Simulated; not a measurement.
**Preparing Mg2NCl (R-3m) as a host crystal**

Aim: the runs on the perfect crystal Mg2NCl (R-3m) that a defect calculation needs first.

Method: plane-wave PAW DFT, PBEsol; relaxation of the defect-free supercell from its symmetric sites, in the first sound run; inputs show where later runs differ.

## (1) Set-up

The cell holds 72 atoms: 36 Mg, 18 N and 18 Cl. Cell: a = 9.861 Å, b = 9.861 Å, c = 12.456 Å, α = 74.7°, β = 74.7°, γ = 60.0°.

Structure file:

```xyz
72
Lattice="-4.9305 8.5399 0.0000 -9.8610 0.0000 0.0000 -3.2870 1.8977 11.8639" Properties=species:S:1:pos:R:3 pbc="T T T"
Mg   -4.9305    2.8466    3.9720
Mg   -1.6435    0.9489    1.9599
N    -3.2870    1.8977    2.9660
Cl    0.0000    0.0000    0.0000
Mg   -6.5740    3.7955    9.9040
Mg   -3.2870    1.8977    7.8919
N    -4.9305    2.8466    8.8979
Cl   -1.6435    0.9489    5.9320
Mg   -8.2175    2.8466    3.9720
Mg   -4.9305    0.9489    1.9599
N    -6.5740    1.8977    2.9660
Cl   -3.2870    0.0000    0.0000
Mg   -9.8610    3.7955    9.9040
Mg   -6.5740    1.8977    7.8919
N    -8.2175    2.8466    8.8979
Cl   -4.9305    0.9489    5.9320
Mg  -11.5045    2.8466    3.9720
Mg   -8.2175    0.9489    1.9599
N    -9.8610    1.8977    2.9660
Cl   -6.5740    0.0000    0.0000
Mg  -13.1480    3.7955    9.9040
Mg   -9.8610    1.8977    7.8919
N   -11.5045    2.8466    8.8979
Cl   -8.2175    0.9489    5.9320
Mg   -6.5740    5.6932    3.9720
Mg   -3.2870    3.7955    1.9599
N    -4.9305    4.7444    2.9660
Cl   -1.6435    2.8466    0.0000
Mg   -8.2175    6.6421    9.9040
Mg   -4.9305    4.7444    7.8919
N    -6.5740    5.6932    8.8979
Cl   -3.2870    3.7955    5.9320
Mg   -9.8610    5.6932    3.9720
Mg   -6.5740    3.7955    1.9599
N    -8.2175    4.7444    2.9660
Cl   -4.9305    2.8466    0.0000
Mg  -11.5045    6.6421    9.9040
Mg   -8.2175    4.7444    7.8919
N    -9.8610    5.6932    8.8979
Cl   -6.5740    3.7955    5.9320
Mg  -13.1480    5.6932    3.9720
Mg   -9.8610    3.7955    1.9599
N   -11.5045    4.7444    2.9660
Cl   -8.2175    2.8466    0.0000
Mg  -14.7915    6.6421    9.9040
Mg  -11.5045    4.7444    7.8919
N   -13.1480    5.6932    8.8979
Cl   -9.8610    3.7955    5.9320
Mg   -8.2175    8.5399    3.9720
Mg   -4.9305    6.6421    1.9599
N    -6.5740    7.5910    2.9660
Cl   -3.2870    5.6932    0.0000
Mg   -9.8610    9.4887    9.9040
Mg   -6.5740    7.5910    7.8919
N    -8.2175    8.5399    8.8979
Cl   -4.9305    6.6421    5.9320
Mg  -11.5045    8.5399    3.9720
Mg   -8.2175    6.6421    1.9599
N    -9.8610    7.5910    2.9660
Cl   -6.5740    5.6932    0.0000
Mg  -13.1480    9.4887    9.9040
Mg   -9.8610    7.5910    7.8919
N   -11.5045    8.5399    8.8979
Cl   -8.2175    6.6421    5.9320
Mg  -14.7915    8.5399    3.9720
Mg  -11.5045    6.6421    1.9599
N   -13.1480    7.5910    2.9660
Cl   -9.8610    5.6932    0.0000
Mg  -16.4350    9.4887    9.9040
Mg  -13.1480    7.5910    7.8919
N   -14.7915    8.5399    8.8979
Cl  -11.5045    6.6421    5.9320
```

## (2) Defect free supercell relaxed from its symmetric sites

This cell, the one that will hold the defects, is built from the relaxed host. Its coarser k-points can move the atoms a little, so it is relaxed from the symmetric sites, as the reference for the test of stability.

File pristine.symmetric/input.yaml:

```yaml
crystal:
  lattice:
    - [-4.9304930947, 8.5398645463, 0.0]
    - [-9.8609861894, 0.0, 0.0]
    - [-3.2869953965, 1.897747677, 11.8639023975]
  atoms:
    - { symbol: Mg, position: [0.2589334755, 0.2589334755, 0.33479936] }
    - { symbol: Mg, position: [0.0743998578, 0.0743998578, 0.16520064] }
    - { symbol: "N", position: [0.1666666667, 0.1666666667, 0.25] }
    - { symbol: Cl, position: [0.0, 0.0, 0.0] }
    - { symbol: Mg, position: [0.2589334755, 0.2589334755, 0.83479936] }
    - { symbol: Mg, position: [0.0743998578, 0.0743998578, 0.66520064] }
    - { symbol: "N", position: [0.1666666667, 0.1666666667, 0.75] }
    - { symbol: Cl, position: [0.0, 0.0, 0.5] }
    - { symbol: Mg, position: [0.2589334755, 0.5922668089, 0.33479936] }
    - { symbol: Mg, position: [0.0743998578, 0.4077331911, 0.16520064] }
    - { symbol: "N", position: [0.1666666667, 0.5, 0.25] }
    - { symbol: Cl, position: [0.0, 0.3333333333, 0.0] }
    - { symbol: Mg, position: [0.2589334755, 0.5922668089, 0.83479936] }
    - { symbol: Mg, position: [0.0743998578, 0.4077331911, 0.66520064] }
    - { symbol: "N", position: [0.1666666667, 0.5, 0.75] }
    - { symbol: Cl, position: [0.0, 0.3333333333, 0.5] }
    - { symbol: Mg, position: [0.2589334755, 0.9256001422, 0.33479936] }
    - { symbol: Mg, position: [0.0743998578, 0.7410665245, 0.16520064] }
    - { symbol: "N", position: [0.1666666667, 0.8333333333, 0.25] }
    - { symbol: Cl, position: [0.0, 0.6666666667, 0.0] }
    - { symbol: Mg, position: [0.2589334755, 0.9256001422, 0.83479936] }
    - { symbol: Mg, position: [0.0743998578, 0.7410665245, 0.66520064] }
    - { symbol: "N", position: [0.1666666667, 0.8333333333, 0.75] }
    - { symbol: Cl, position: [0.0, 0.6666666667, 0.5] }
    - { symbol: Mg, position: [0.5922668089, 0.2589334755, 0.33479936] }
    - { symbol: Mg, position: [0.4077331911, 0.0743998578, 0.16520064] }
    - { symbol: "N", position: [0.5, 0.1666666667, 0.25] }
    - { symbol: Cl, position: [0.3333333333, 0.0, 0.0] }
    - { symbol: Mg, position: [0.5922668089, 0.2589334755, 0.83479936] }
    - { symbol: Mg, position: [0.4077331911, 0.0743998578, 0.66520064] }
    - { symbol: "N", position: [0.5, 0.1666666667, 0.75] }
    - { symbol: Cl, position: [0.3333333333, 0.0, 0.5] }
    - { symbol: Mg, position: [0.5922668089, 0.5922668089, 0.33479936] }
    - { symbol: Mg, position: [0.4077331911, 0.4077331911, 0.16520064] }
    - { symbol: "N", position: [0.5, 0.5, 0.25] }
    - { symbol: Cl, position: [0.3333333333, 0.3333333333, 0.0] }
    - { symbol: Mg, position: [0.5922668089, 0.5922668089, 0.83479936] }
    - { symbol: Mg, position: [0.4077331911, 0.4077331911, 0.66520064] }
    - { symbol: "N", position: [0.5, 0.5, 0.75] }
    - { symbol: Cl, position: [0.3333333333, 0.3333333333, 0.5] }
    - { symbol: Mg, position: [0.5922668089, 0.9256001422, 0.33479936] }
    - { symbol: Mg, position: [0.4077331911, 0.7410665245, 0.16520064] }
    - { symbol: "N", position: [0.5, 0.8333333333, 0.25] }
    - { symbol: Cl, position: [0.3333333333, 0.6666666667, 0.0] }
    - { symbol: Mg, position: [0.5922668089, 0.9256001422, 0.83479936] }
    - { symbol: Mg, position: [0.4077331911, 0.7410665245, 0.66520064] }
    - { symbol: "N", position: [0.5, 0.8333333333, 0.75] }
    - { symbol: Cl, position: [0.3333333333, 0.6666666667, 0.5] }
    - { symbol: Mg, position: [0.9256001422, 0.2589334755, 0.33479936] }
    - { symbol: Mg, position: [0.7410665245, 0.0743998578, 0.16520064] }
    - { symbol: "N", position: [0.8333333333, 0.1666666667, 0.25] }
    - { symbol: Cl, position: [0.6666666667, 0.0, 0.0] }
    - { symbol: Mg, position: [0.9256001422, 0.2589334755, 0.83479936] }
    - { symbol: Mg, position: [0.7410665245, 0.0743998578, 0.66520064] }
    - { symbol: "N", position: [0.8333333333, 0.1666666667, 0.75] }
    - { symbol: Cl, position: [0.6666666667, 0.0, 0.5] }
    - { symbol: Mg, position: [0.9256001422, 0.5922668089, 0.33479936] }
    - { symbol: Mg, position: [0.7410665245, 0.4077331911, 0.16520064] }
    - { symbol: "N", position: [0.8333333333, 0.5, 0.25] }
    - { symbol: Cl, position: [0.6666666667, 0.3333333333, 0.0] }
    - { symbol: Mg, position: [0.9256001422, 0.5922668089, 0.83479936] }
    - { symbol: Mg, position: [0.7410665245, 0.4077331911, 0.66520064] }
    - { symbol: "N", position: [0.8333333333, 0.5, 0.75] }
    - { symbol: Cl, position: [0.6666666667, 0.3333333333, 0.5] }
    - { symbol: Mg, position: [0.9256001422, 0.9256001422, 0.33479936] }
    - { symbol: Mg, position: [0.7410665245, 0.7410665245, 0.16520064] }
    - { symbol: "N", position: [0.8333333333, 0.8333333333, 0.25] }
    - { symbol: Cl, position: [0.6666666667, 0.6666666667, 0.0] }
    - { symbol: Mg, position: [0.9256001422, 0.9256001422, 0.83479936] }
    - { symbol: Mg, position: [0.7410665245, 0.7410665245, 0.66520064] }
    - { symbol: "N", position: [0.8333333333, 0.8333333333, 0.75] }
    - { symbol: Cl, position: [0.6666666667, 0.6666666667, 0.5] }
basis:
  ecutwfc: 420
  xc_grid: 2
hamiltonian:
  xc: pbesol
kpoints:
  mp_grid: { grid: [1, 1, 1], shift: [0.25, 0.25, 0.25] }
scf:
  occupations: { method: fermi_dirac, width: 0.01 }
  max_iter: 80
output:
  forces: true
relax:
  f_tol: 0.01
  max_steps: 60
  escape_saddle: false
checkpoint:
  write: "../pristine.symmetric.run"
  compress: false
  write_wavefunctions: false
  write_every: 100000
```

The run is started by

```console
$ dft run input.yaml --threads 4 --pin off --max-ram 14131MiB --backend cpu --events-out ev --progress --plain --runs-dir out
```

Numbers of over 12 decimals in the logs are rounded to 6 here.

The program printed:

```text
[... repeated set-up lines and file paths are left out, and long positions are rounded to six places ...]
Engine: dft, aarch64-unknown-linux-gnu
Pseudopotentials: kind: paw
Pseudopotential: Mg, paw, valence charge 10, recommended cutoff 420 eV (normal), Mg.paw
Pseudopotential: N, paw, valence charge 5, recommended cutoff 420 eV (normal), N.paw
Pseudopotential: Cl, paw, valence charge 7, recommended cutoff 420 eV (normal), Cl.paw
Functional definition: PBEsol
  exchange = pbesol_x
  correlation = pbesol_c
Crystal: 72 atoms, lattice volume = 999.077 Å³
Basis set: ecut = 420 eV, 19563 PW (Γ), exchange–correlation on 144×144×180 points (8 copies of the dense FFT grid, shifted against one another)
Bands: 360, of which v1, the nominal top of the filled ones, is band 288 counted from 1 (287 counted from 0)
Symmetry: 72 space group operations
Space group: R-3m (ITA 166), of the structure as read, at distance tolerance 1.0e-4 Å
k-points: 1
Non-local potential: Mg, projectors of the file, l = 0: 3, l = 1: 2, l = 2: 1
Non-local potential: N, projectors of the file, l = 0: 2, l = 1: 2, l = 2: 1
Non-local potential: Cl, projectors of the file, l = 0: 2, l = 1: 2, l = 2: 2
PAW form: soft (Blöchl's): semilocal exchange-correlation on the pseudo side does not see the compensation charge
PAW frozen core: Mg, regenerated for the run's functional, and the local potential with it (the file was generated under x = pbe(κ = 0.804, μ = 0.219515), c = pbe(β = 0.066725))
PAW frozen core: N, regenerated for the run's functional, and the local potential with it (the file was generated under x = pbe(κ = 0.804, μ = 0.219515), c = pbe(β = 0.066725))
PAW frozen core: Cl, regenerated for the run's functional, and the local potential with it (the file was generated under x = pbe(κ = 0.804, μ = 0.219515), c = pbe(β = 0.066725))
PAW one-centre angular grid: Mg, 110 points (default); XC on 64 Gauss nodes
PAW one-centre angular grid: N, 110 points (default); XC on 64 Gauss nodes
PAW one-centre angular grid: Cl, 110 points (default); XC on 64 Gauss nodes
Initial density: superposition of atomic densities (neutral atoms: chi_scale 0, normalization atom), corrected by the library's trained network
Initial wavefunctions: pseudopotential atomic-orbital guess
Functional: x = pbesol(κ = 0.804, μ = 0.123457), c = pbesol(β = 0.046)
SCF iter   1: F=—  HF=-94827.675959 eV  |F-HF|=—  |Δ(HF+E_count)|=         —  Δρ=6.02e-3  dr2=3.61e-1  ethr=1.77e-3  ⟨swp⟩=6.0  Hψ=1543  notcnv=0  defer=8
preconditioner: auto → Resta (q_TF=auto, 2.489 Å⁻¹)  ε∞=3.9  [insulator: Δε(μ)=2.898 eV  Ē_g=11.771 eV  σ=0.010 eV  W_gap=1.00  n_scr=254 (ndim 8)  ℏωp=19.9 eV  f_vac=0.000  D(μ)=0.00/eV (n_scr^D=0)  ε∞_Penn≈3.9]
SCF iter   2: F=—  HF=-94827.568908 eV  |F-HF|=—  |Δ(HF+E_count)|=   1.07e-1  Δρ=1.68e-3  dr2=4.46e-2  ethr=6.27e-5  ⟨swp⟩=2.0  Hψ=544  notcnv=0  defer=67
SCF iter   3: F=—  HF=-94827.557144 eV  |F-HF|=—  |Δ(HF+E_count)|=   1.18e-2  Δρ=8.28e-4  dr2=1.08e-2  ethr=7.75e-6  ⟨swp⟩=2.0  Hψ=406  notcnv=0  defer=67
SCF iter   4: F=—  HF=-94827.554044 eV  |F-HF|=—  |Δ(HF+E_count)|=   3.10e-3  Δρ=2.33e-4  dr2=1.18e-3  ethr=1.87e-6  ⟨swp⟩=2.0  Hψ=424  notcnv=0  defer=67
SCF iter   5: F=—  HF=-94827.552959 eV  |F-HF|=—  |Δ(HF+E_count)|=   1.08e-3  Δρ=5.49e-5  dr2=3.05e-5  ethr=2.04e-7  ⟨swp⟩=2.0  Hψ=435  notcnv=0  defer=67
SCF iter   6: F=-94827.552958 eV  HF=-94827.552958 eV  |F-HF|=4.60e-7  |Δ(HF+E_count)|=   1.24e-6  Δρ=1.25e-5  dr2=1.40e-6  ethr=4.34e-10  ⟨swp⟩=2.0  Hψ=1197  notcnv=0
SCF 1 converged in 6 iterations: F = -94827.552958 eV  dr2 = 1.40e-6
  greatest PAW one-centre occupation: 1.000 electrons in one spin orbital (limit 2), on the Mg atom at site 69 (counted from 0), in its partial waves of l = 0
relax step   1: F+E_penalty+E_count = -94827.55295755 eV  Δ(F+E_penalty+E_count) = +0.000e0 eV  max|allowed force component| = 1.796e-2 eV/Å  Δτ_max = 0.0000 Å  (6 SCF iters, dr2 threshold 2.50e-6 eV, accepted)
[...]
relax step   2: F+E_penalty+E_count = -94827.55386334 eV  Δ(F+E_penalty+E_count) = -9.058e-4 eV  max|allowed force component| = 1.178e-2 eV/Å  Δτ_max = 0.0014 Å  (5 SCF iters, accepted)
[...]
relax step   3: F+E_penalty+E_count = -94827.55435255 eV  Δ(F+E_penalty+E_count) = -4.892e-4 eV  max|allowed force component| = 1.668e-3 eV/Å  Δτ_max = 0.0018 Å  (5 SCF iters, accepted)
SCF converged after 5 iterations
Free energy (F): -94827.554353 eV
Harris-Foulkes:  -94827.554353 eV  (|F-HF|=9.02e-10)
Internal energy: -94827.554353 eV  (E = F + TS)
E sigma→0 (E₀):  -94827.554353 eV
Fermi energy:    9.038507 eV
--- Per-component energies (eV) ---
  E_band       = -11427.238047
  E_kinetic    = 8043.116717
  E_local      = -63487.061491  (includes V_loc(G=0)·N_el)
  E_nonlocal   = 4784.636168
  E_hartree    = 22711.235937
  E_xc         = -4064.284030
  E_vxc        = -4963.516890  (∫ρ·V_xc dr)
  E_paw        = -23862.642405  (= ΣΔE_a)
  E_vpaw       = -1226.888557  (= ΣTr[D̂ρ^β])
  E_aug_tail   = 0.003397  (compensation charges beyond the density's cutoff)
  E_ewald      = -38956.595245
  E_core_change = 4.036598  (= ΣΔE_core)
  E_smearing   = -0.000000  (= −TS)
  E_closure    = -0.000000  (closes the sum)
  Σ components = -94827.554353   (vs F -94827.554353, Δ=0.00e0)
--- Forces (eV/Å), atoms counted from 1 ---
  atom   1  Mg    -0.00116816     0.00067444     0.00166850
  atom   2  Mg     0.00116816    -0.00067444    -0.00166850
  atom   3  N      0.00000000     0.00000000     0.00000000
  atom   4  Cl    -0.00000000    -0.00000000     0.00000000
  atom   5  Mg    -0.00116816     0.00067444     0.00166850
  atom   6  Mg     0.00116816    -0.00067444    -0.00166850
  atom   7  N     -0.00000000    -0.00000000     0.00000000
  atom   8  Cl    -0.00000000    -0.00000000     0.00000000
  atom   9  Mg    -0.00116816     0.00067444     0.00166850
  atom  10  Mg     0.00116816    -0.00067444    -0.00166850
  atom  11  N      0.00000000     0.00000000    -0.00000000
  atom  12  Cl     0.00000000    -0.00000000    -0.00000000
  atom  13  Mg    -0.00116816     0.00067444     0.00166850
  atom  14  Mg     0.00116816    -0.00067444    -0.00166850
  atom  15  N     -0.00000000     0.00000000    -0.00000000
  atom  16  Cl     0.00000000    -0.00000000     0.00000000
  atom  17  Mg    -0.00116816     0.00067444     0.00166850
  atom  18  Mg     0.00116816    -0.00067444    -0.00166850
  atom  19  N      0.00000000     0.00000000    -0.00000000
  atom  20  Cl    -0.00000000     0.00000000     0.00000000
  atom  21  Mg    -0.00116816     0.00067444     0.00166850
  atom  22  Mg     0.00116816    -0.00067444    -0.00166850
  atom  23  N      0.00000000     0.00000000    -0.00000000
  atom  24  Cl    -0.00000000     0.00000000     0.00000000
[...]
atom  65  Mg    -0.00116816     0.00067444     0.00166850
  atom  66  Mg     0.00116816    -0.00067444    -0.00166850
  atom  67  N     -0.00000000    -0.00000000    -0.00000000
  atom  68  Cl     0.00000000     0.00000000     0.00000000
  atom  69  Mg    -0.00116816     0.00067444     0.00166850
  atom  70  Mg     0.00116816    -0.00067444    -0.00166850
  atom  71  N      0.00000000     0.00000000     0.00000000
  atom  72  Cl    -0.00000000     0.00000000     0.00000000
  max |Σ_I F_I| component: 6.72e-18 eV/Å
--- Relaxed structure (3 steps of the walk, 3 accepted, 0 SCFs on fresh bases) ---
  F+E_penalty+E_count = -94827.55435255 eV   max|allowed force component| = 1.668e-3 eV/Å
  atoms:
    - { symbol: Mg, position: [0.259121, 0.259121, 0.334718] }
    - { symbol: Mg, position: [0.074212, 0.074212, 0.165282] }
    - { symbol: N, position: [0.166667, 0.166667, 0.250000] }
    - { symbol: Cl, position: [0, 0, 0] }
    - { symbol: Mg, position: [0.259121, 0.259121, 0.834718] }
    - { symbol: Mg, position: [0.074212, 0.074212, 0.665282] }
    - { symbol: N, position: [0.166667, 0.166667, 0.75] }
    - { symbol: Cl, position: [0.0, 0.0, 0.500000] }
    - { symbol: Mg, position: [0.259121, 0.592454, 0.334718] }
    - { symbol: Mg, position: [0.074212, 0.407546, 0.165282] }
    - { symbol: N, position: [0.166667, 0.5, 0.25] }
    - { symbol: Cl, position: [0, 0.333333, 0] }
    - { symbol: Mg, position: [0.259121, 0.592454, 0.834718] }
    - { symbol: Mg, position: [0.074212, 0.407546, 0.665282] }
    - { symbol: N, position: [0.166667, 0.500000, 0.75] }
    - { symbol: Cl, position: [-1.3877787807814457e-17, 0.333333, 0.500000] }
    - { symbol: Mg, position: [0.259121, 0.925788, 0.334718] }
    - { symbol: Mg, position: [0.074212, 0.740879, 0.165282] }
    - { symbol: N, position: [0.166667, 0.833333, 0.250000] }
    - { symbol: Cl, position: [0, 0.666667, 0] }
    - { symbol: Mg, position: [0.259121, 0.925788, 0.834718] }
    - { symbol: Mg, position: [0.074212, 0.740879, 0.665282] }
    - { symbol: N, position: [0.166667, 0.833333, 0.75] }
    - { symbol: Cl, position: [-1.3877787807814457e-17, 0.666667, 0.5] }
    - { symbol: Mg, position: [0.592454, 0.259121, 0.334718] }
    - { symbol: Mg, position: [0.407546, 0.074212, 0.165282] }
    - { symbol: N, position: [0.5, 0.166667, 0.250000] }
    - { symbol: Cl, position: [0.333333, 3.020833422619259e-17, 0] }
    - { symbol: Mg, position: [0.592454, 0.259121, 0.834718] }
    - { symbol: Mg, position: [0.407546, 0.074212, 0.665282] }
    - { symbol: N, position: [0.500000, 0.166667, 0.75] }
    - { symbol: Cl, position: [0.333333, 5.551115123125783e-17, 0.500000] }
    - { symbol: Mg, position: [0.592454, 0.592454, 0.334718] }
    - { symbol: Mg, position: [0.407546, 0.407546, 0.165282] }
    - { symbol: N, position: [0.5, 0.5, 0.250000] }
    - { symbol: Cl, position: [0.333333, 0.333333, 0] }
    - { symbol: Mg, position: [0.592454, 0.592454, 0.834718] }
    - { symbol: Mg, position: [0.407546, 0.407546, 0.665282] }
    - { symbol: N, position: [0.5, 0.500000, 0.75] }
    - { symbol: Cl, position: [0.333333, 0.333333, 0.500000] }
    - { symbol: Mg, position: [0.592454, 0.925788, 0.334718] }
    - { symbol: Mg, position: [0.407546, 0.740879, 0.165282] }
    - { symbol: N, position: [0.500000, 0.833333, 0.25] }
    - { symbol: Cl, position: [0.333333, 0.666667, 0] }
    - { symbol: Mg, position: [0.592454, 0.925788, 0.834718] }
    - { symbol: Mg, position: [0.407546, 0.740879, 0.665282] }
    - { symbol: N, position: [0.500000, 0.833333, 0.75] }
    - { symbol: Cl, position: [0.333333, 0.666667, 0.500000] }
[...]
- { symbol: N, position: [0.833333, 0.166667, 0.250000] }
    - { symbol: Cl, position: [0.666667, 6.04151629703228e-17, 0] }
[...]
- { symbol: N, position: [0.833333, 0.166667, 0.75] }
    - { symbol: Cl, position: [0.666667, 1.249000902703301e-16, 0.500000] }
    - { symbol: Mg, position: [0.925788, 0.592454, 0.334718] }
    - { symbol: Mg, position: [0.740879, 0.407546, 0.165282] }
    - { symbol: N, position: [0.833333, 0.5, 0.250000] }
    - { symbol: Cl, position: [0.666667, 0.333333, 0] }
    - { symbol: Mg, position: [0.925788, 0.592454, 0.834718] }
    - { symbol: Mg, position: [0.740879, 0.407546, 0.665282] }
    - { symbol: N, position: [0.833333, 0.500000, 0.75] }
    - { symbol: Cl, position: [0.666667, 0.333333, 0.500000] }
    - { symbol: Mg, position: [0.925788, 0.925788, 0.334718] }
    - { symbol: Mg, position: [0.740879, 0.740879, 0.165282] }
    - { symbol: N, position: [0.833333, 0.833333, 0.250000] }
    - { symbol: Cl, position: [0.666667, 0.666667, 0] }
    - { symbol: Mg, position: [0.925788, 0.925788, 0.834718] }
    - { symbol: Mg, position: [0.740879, 0.740879, 0.665282] }
    - { symbol: N, position: [0.833333, 0.833333, 0.75] }
    - { symbol: Cl, position: [0.666667, 0.666667, 0.500000] }
```

The job ended after 17 s (4 threads of Arm Neoverse V1, shared host; peak memory 1.9 GiB).

Hardly anything moved in the relaxation; the energy changed by under 0.2 meV an atom.

(Part 1 of 2 ends here.)

[Logs are printed without paths, hosts, clocks, repeated set-up lines and the standing remarks that a program may print on its own settings, such as how far it seeks lower states.]

[Hosts, paths, dates, database ids (printed as entryN), source tags and the programs' standing remarks are cut or masked in the printed files.]

[Runs of the host that timed out are not shown.]

[For some hosts the program warned that the k-mesh of the response run may be too coarse for force constants and the static dielectric constant; such warnings are not always shown.]

[The program warned that the k-mesh of a response run behind this text may be too coarse: force constants, and the static dielectric constant and all else formed from them, are not shown converged.]
